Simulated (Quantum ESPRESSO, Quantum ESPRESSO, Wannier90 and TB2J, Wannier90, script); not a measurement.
## NbRu: a test of exchange couplings that could not be completed

Aim: exchange couplings of NbRu from a Wannier model, and a test of them on the energies of other orders.

Program: Quantum ESPRESSO, Wannier90 and TB2J. Level of theory: PBE, plane waves, collinear spins. Results are calculated unless marked as measured.

### Step 1. Starting point

The structure is cubic, space group Pm-3m (No. 221). The conventional cell has a = 3.184 Å, b = 3.184 Å, c = 3.184 Å, α = 90.00°, β = 90.00°, γ = 90.00°. Nearest to Nb lie 8 Ru at 2.76 Å. Nearest to Ru lie 8 Nb at 2.76 Å. Farther neighbours are not listed.

Structure file:

```cif
data_structure
_symmetry_space_group_name_H-M 'Pm-3m'
_symmetry_Int_Tables_number 221
_cell_length_a 3.1840
_cell_length_b 3.1840
_cell_length_c 3.1840
_cell_angle_alpha 90.000
_cell_angle_beta 90.000
_cell_angle_gamma 90.000
_cell_volume 32.28
loop_
_atom_site_label
_atom_site_type_symbol
_atom_site_symmetry_multiplicity
_atom_site_Wyckoff_symbol
_atom_site_fract_x
_atom_site_fract_y
_atom_site_fract_z
_atom_site_occupancy
Nb1 Nb 1 a 0.00000 0.00000 0.00000 1
Ru1 Ru 1 b 0.50000 0.50000 0.50000 1
```

The cell is taken from the Crystallography Open Database. 

### Step 2. Self-consistent run

Isotropic couplings come from the two spin channels of a collinear state, so this run has no spin–orbit coupling. It also sets the energy scale for the windows.

Starting order: parallel moments.

File scf.in:

```
&control
  calculation = 'scf', prefix = 'w', outdir = './tmp', pseudo_dir = './pseudo'
/
&system
  ibrav = 0, nat = 2, ntyp = 2
  ecutwfc = 71
  occupations = 'smearing', smearing = 'mp', degauss = 0.009996
  nbnd = 29
  nspin = 2
  starting_magnetization(1) = 0.115
  starting_magnetization(2) = 0.141
/
&electrons
  conv_thr = 1e-09, mixing_beta = 0.4, mixing_mode = 'plain', electron_maxstep = 100
/
CELL_PARAMETERS angstrom
 3.18400000 0.00000000 0.00000000
 0.00000000 3.18400000 0.00000000
 0.00000000 0.00000000 3.18400000
ATOMIC_SPECIES
 Nb 1.0 Nb.upf
 Ru 1.0 Ru.upf
ATOMIC_POSITIONS crystal
 Nb 0.00000000 0.00000000 0.00000000
 Ru 0.50000000 0.50000000 0.50000000
K_POINTS automatic
 5 5 5 0 0 0
```

On the command line:

```sh
OMP_NUM_THREADS=1 mpirun -n 4 pw.x -nk 4 -in scf.in > scf.out
```

The log of the run:

```text
[excerpt: banner, timings and solver notes left out]
Program PWSCF v.7.5 starts
     bravais-lattice index     =            0
     lattice parameter (alat)  =       6.0169  a.u.
     unit-cell volume          =     217.8290 (a.u.)^3
     number of atoms/cell      =            2
     number of atomic types    =            2
     number of electrons       =        29.00
     number of Kohn-Sham states=           29
     kinetic-energy cutoff     =      71.0000  Ry
     charge density cutoff     =     284.0000  Ry
     scf convergence threshold =      1.0E-09
     mixing beta               =       0.4000
     number of iterations used =            8  plain     mixing
     Exchange-correlation= PBE
                           (   1   4   3   4   0   0   0)
     celldm(1)=   6.016888  celldm(2)=   0.000000  celldm(3)=   0.000000
     celldm(4)=   0.000000  celldm(5)=   0.000000  celldm(6)=   0.000000
     crystal axes: (cart. coord. in units of alat)
               a(1) = (   1.000000   0.000000   0.000000 )
               a(2) = (   0.000000   1.000000   0.000000 )
               a(3) = (   0.000000   0.000000   1.000000 )
     reciprocal axes: (cart. coord. in units 2 pi/alat)
               b(1) = (  1.000000  0.000000  0.000000 )
               b(2) = (  0.000000  1.000000  0.000000 )
               b(3) = (  0.000000  0.000000  1.000000 )
     PseudoPot. # 1 for Nb read from file:
     ./pseudo/Nb.upf
     Pseudo is Norm-conserving + core correction, Zval = 13.0
     Generated using ONCVPSP code by D. R. Hamann
     PseudoPot. # 2 for Ru read from file:
     ./pseudo/Ru.upf
     Pseudo is Norm-conserving + core correction, Zval = 16.0
     Generated using ONCVPSP code by D. R. Hamann
     atomic species   valence    mass     pseudopotential
     Nb               13.00     1.00000     Nb( 1.00)
     Ru               16.00     1.00000     Ru( 1.00)
     Starting magnetic structure
     atomic species   magnetization
     Nb              0.115
     Ru              0.141
     48 Sym. Ops., with inversion, found
   Cartesian axes
     site n.     atom                  positions (alat units)
         1        Nb     tau(   1) = (   0.0000000   0.0000000   0.0000000  )
         2        Ru     tau(   2) = (   0.5000000   0.5000000   0.5000000  )
     number of k points=    10  Methfessel-Paxton smearing, width (Ry)=  0.0100
[... cut ...]
          k = 0.2000 0.2000 0.2000 (  2196 PWs)   bands (ev):
   -52.3104 -34.8325 -22.3117 -22.3117 -22.3025 -10.8658 -10.8424 -10.8424
    15.2878  16.5618  16.5618  17.6929  17.6929  18.2597  21.4915  21.4915
    21.8400  22.6525  22.6525  30.3095  30.3095  30.3178  36.3022  36.3022
    37.3512  39.5707  39.5707  39.9943  42.8174
          k = 0.2000 0.2000 0.4000 (  2200 PWs)   bands (ev):
   -52.3067 -34.8164 -22.3642 -22.3061 -22.3024 -11.0421 -10.8418 -10.8246
    16.1425  16.7100  17.0185  17.4312  17.8894  18.3417  21.0291  21.2104
    21.4764  23.2859  23.6932  26.8290  31.6381  33.2225  33.9956  35.3678
    37.1978  39.2361  39.3472  39.9122  43.5162
          k = 0.2000 0.4000 0.4000 (  2195 PWs)   bands (ev):
   -52.3030 -34.7987 -22.3655 -22.3631 -22.2968 -11.0169 -11.0109 -10.8205
    16.0180  16.0868  16.9608  17.1454  19.0198  19.1529  21.0422  21.3405
    22.1924  23.5390  25.5509  27.3339  30.3137  31.8684  32.8597  33.6585
    35.3213  37.2212  41.7729  42.1849  42.7464
          k = 0.4000 0.4000 0.4000 (  2230 PWs)   bands (ev):
   -52.2996 -34.7817 -22.3561 -22.3541 -22.3541 -11.0170 -11.0170 -11.0072
    16.6141  17.1309  17.1309  18.0122  18.0122  18.0426  20.8869  20.8869
    23.5118  23.5118  27.9010  28.8153  30.2576  30.2576  31.9116  33.0609
    33.0609  35.0154  42.4984  43.2395  43.2395
     the Fermi energy is    20.7351 ev
!    total energy              =    -326.75899984 Ry
     estimated scf accuracy    <          3.8E-10 Ry
     smearing contrib. (-TS)   =      -0.00006793 Ry
     internal energy E=F+TS    =    -326.75893192 Ry
     The total energy is F=E-TS. E is the sum of the following terms:
     one-electron contribution =     -58.26312313 Ry
     hartree contribution      =      47.59213533 Ry
     xc contribution           =     -60.23196055 Ry
     ewald contribution        =    -255.85598356 Ry
     total magnetization       =     0.32 Bohr mag/cell
     absolute magnetization    =     0.32 Bohr mag/cell
     convergence has been achieved in  15 iterations
     XML data file, charge density, pseudopotentials, collected wavefunctions
     Called by init_run:
     Called by electrons:
     Called by c_bands:
     Called by *egterg:
     Called by h_psi:
                                        0.00s GPU  (     248 calls)
     General routines
     Parallel routines
=------------------------------------------------------------------------------=
   JOB DONE.
=------------------------------------------------------------------------------=
=------------------------------------------------------------------------------=
   JOB DONE.
=------------------------------------------------------------------------------=
```

Run time: 8.6 s. Hardware: 4 MPI ranks of Arm Neoverse V1, shared host.

Numbers from this step:

* Fermi energy: 20.74 eV
* magnetization: 0.32 μB
* absolute magnetization: 0.32 μB

Spin moment in the sphere by atom:

```
atom  spin moment in the sphere (μB)
 Nb1                           0.108
 Ru2                           0.179
```

The largest moment ends at 0.18 μB, far under the largest typed one.

### Step 3. Non-self-consistent run

This interface needs every point of a uniform mesh, without symmetry, and many empty states for the outer window.

File nscf.in:

```
&control
  calculation = 'nscf', prefix = 'w', outdir = './tmp', pseudo_dir = './pseudo', verbosity = 'low'
/
&system
  ibrav = 0, nat = 2, ntyp = 2
  ecutwfc = 71
  occupations = 'smearing', smearing = 'mp', degauss = 0.009996
  nbnd = 46
  nspin = 2
  starting_magnetization(1) = 0.115
  starting_magnetization(2) = 0.141
  nosym = .true., noinv = .true.
/
&electrons
  conv_thr = 1e-09, mixing_beta = 0.4, mixing_mode = 'plain', electron_maxstep = 100, diago_full_acc = .true.
/
CELL_PARAMETERS angstrom
 3.18400000 0.00000000 0.00000000
 0.00000000 3.18400000 0.00000000
 0.00000000 0.00000000 3.18400000
ATOMIC_SPECIES
 Nb 1.0 Nb.upf
 Ru 1.0 Ru.upf
ATOMIC_POSITIONS crystal
 Nb 0.00000000 0.00000000 0.00000000
 Ru 0.50000000 0.50000000 0.50000000
K_POINTS crystal
64
 0.0000000000 0.0000000000 0.0000000000 0.01562500
 0.0000000000 0.0000000000 0.2500000000 0.01562500
 0.0000000000 0.0000000000 0.5000000000 0.01562500
 ... (the rest of the uniform mesh)
```

On the command line:

```sh
OMP_NUM_THREADS=1 mpirun -n 4 pw.x -nk 4 -in nscf.in > nscf.out
```

The log of the run:

```text
[excerpt: banner, timings and solver notes left out]
[banner, memory and clock lines left out]
     bravais-lattice index     =            0
     lattice parameter (alat)  =       6.0169  a.u.
     unit-cell volume          =     217.8290 (a.u.)^3
     number of atoms/cell      =            2
     number of atomic types    =            2
     number of electrons       =        29.00
     number of Kohn-Sham states=           46
     kinetic-energy cutoff     =      71.0000  Ry
     charge density cutoff     =     284.0000  Ry
[...]
new r_m :   0.3572 (alat units)  2.1494 (a.u.) for type    2
     The potential is recalculated from file :
     ./tmp/w.save/charge-density
     Starting wfcs are   20 randomized atomic wfcs +   26 random wfcs
     Band Structure Calculation
     End of band structure calculation
     Number of k-points >= 100: set verbosity='high' to print the bands.
     the Fermi energy is    20.6312 ev
     (compare with:    20.7351 eV, computed in scf)
     XML data file, pseudopotentials, collected wavefunctions
                                        0.00s GPU  (    1249 calls)
                                        0.00s GPU  (    1249 calls)
```

Elapsed: 41 s, on 4 MPI ranks.

### Step 4. The interface to Wannier90, spin up

Overlaps and projections are written for Wannier90; the same call with spin_component = 'down' serves the other channel.

File pw2wan.in:

```
&inputpp
  outdir = './tmp', prefix = 'w', seedname = 'w_up'
  write_mmn = .true., write_amn = .true., spin_component = 'up'
/
```

On the command line:

```sh
OMP_NUM_THREADS=1 mpirun -n 4 pw2wannier90.x -in pw2wan.in > pw2wannier90_up.out
```

The log of the run:

```text
[excerpt: banner, timings and solver notes left out]
[banner, memory and clock lines left out]
     Reading nscf_save data
     ./tmp/w.save/
     IMPORTANT: XC functional enforced from input :
     Exchange-correlation= PBE
                           (   1   4   3   4   0   0   0)
     Any further DFT definition will be discarded
     Please, verify this is what you really want
     Reading collected, re-writing distributed wavefunctions
      Spin CASE ( up )
  Wannier mode is: standalone
  -----------------
  *** Reading nnkp
  -----------------
[...]
[... cut ...]
    0.500000    0.500000    0.500000  2  4  1    1.000000
    0.500000    0.500000    0.500000  2  5  1    1.000000
  Reading data about k-point neighbours
  All neighbours are found
  Opening pp-files
  *** Compute  A projections
  Number of local k points =      128
  AMN calculated
  ---------------
  *** Compute  M
  ---------------
  Number of local k points =      128
  MMN calculated
  *** Orbital terms are not computed
  *** SHC terms are not computed
  ----------------
  *** Write bands
  ----------------
  *** Plot info is not printed
  *** Parity info is not printed
  ------------
  *** Stop pp
  ------------
     Internal routines:
     Internal routines:
```

Elapsed: 9.7 s, on 4 MPI ranks; 38 s of CPU time.

### Step 5. Subspace and localisation, spin up

Wannier90 first disentangles the subspace, then fixes the gauge.

File w_up.win:

```
num_wann = 18
num_bands = 38
exclude_bands = 1-8
dis_win_max = 62.88
dis_froz_max = 23.74
dis_num_iter = 200
dis_conv_tol = 1e-7
dis_mix_ratio = 0.8
num_iter = 100
conv_tol = 1e-6
conv_window = 4
num_print_cycles = 50
guiding_centres = true
write_hr = true
write_xyz = true
begin projections
f=0.000000,0.000000,0.000000:s;p;d
f=0.500000,0.500000,0.500000:s;p;d
end projections
begin unit_cell_cart
ang
 3.18400000 0.00000000 0.00000000
 0.00000000 3.18400000 0.00000000
 0.00000000 0.00000000 3.18400000
end unit_cell_cart
begin atoms_frac
Nb 0.00000000 0.00000000 0.00000000
Ru 0.50000000 0.50000000 0.50000000
end atoms_frac
mp_grid = 4 4 4
begin kpoints
 0.0000000000 0.0000000000 0.0000000000
 0.0000000000 0.0000000000 0.2500000000
 0.0000000000 0.0000000000 0.5000000000
 ... (the rest of the uniform mesh)
end kpoints
```

On the command line:

```sh
OMP_NUM_THREADS=1 mpirun -n 4 wannier90.x w_up > wannier90_up.out
```

The log of the run:

```text
[excerpt: banners, tables of k-points and intermediate centres left out]
                                    SYSTEM
                                    ------
                              Lattice Vectors (Ang)
                    a_1     3.184000   0.000000   0.000000
                    a_2     0.000000   3.184000   0.000000
                    a_3     0.000000   0.000000   3.184000
                   Unit Cell Volume:      32.27893  (Ang^3)
                        Reciprocal-Space Vectors (Ang^-1)
                    b_1     1.973362   0.000000   0.000000
[...]
 All done: wannier90 exiting
```

This step gave:

| Quantity | Value |
| --- | --- |
| gauge-invariant spread | 15.43 Å² |
| diagonal spread | 6.72e-4 Å² |
| off-diagonal spread | 2.774 Å² |
| total spread | 18.21 Å² |

Interpolated by postw90 (geninterp) along a path through the zone, the model misses the run's bands near the Fermi energy by 48 meV r.m.s. (246 meV at most).

### Step 6. Subspace and localisation, spin down

w_dn.win is the same file as w_up.win; the overlaps are those of the other spin channel.

On the command line:

```sh
OMP_NUM_THREADS=1 mpirun -n 4 wannier90.x w_dn > wannier90_dn.out
```

The log of the run:

```text
[excerpt: banners, tables of k-points and intermediate centres left out]
                                    SYSTEM
                                    ------
                              Lattice Vectors (Ang)
                    a_1     3.184000   0.000000   0.000000
                    a_2     0.000000   3.184000   0.000000
                    a_3     0.000000   0.000000   3.184000
                   Unit Cell Volume:      32.27893  (Ang^3)
                        Reciprocal-Space Vectors (Ang^-1)
                    b_1     1.973362   0.000000   0.000000
[...]
 All done: wannier90 exiting
```

Numbers from this step:

* gauge-invariant spread: 15.45 Å²
* diagonal spread: 7.32e-4 Å²
* off-diagonal spread: 2.780 Å²
* total spread: 18.23 Å²

Interpolated by postw90 (geninterp) along a path through the zone, the model misses the run's bands near the Fermi energy by 49 meV r.m.s. (248 meV at most).

[end of part 1 of 2]

[Logs and program files are shortened in this print: banners, set-up blocks, solver, clock and traceback lines can be left out without a mark of their own.]

[Logs are printed without paths, hosts, clocks, repeated set-up lines and the standing remarks that a program may print on its own settings, such as how far it seeks lower states.]

[Hosts, paths, dates, database ids (printed as entryN), source tags and the programs' standing remarks are cut or masked in the printed files.]

[Where a cell is said to come from a database of computed structures, the database is the Materials Project.]

[Lattice constants of own cells that a recipe calls measured were typed without a cited source.]
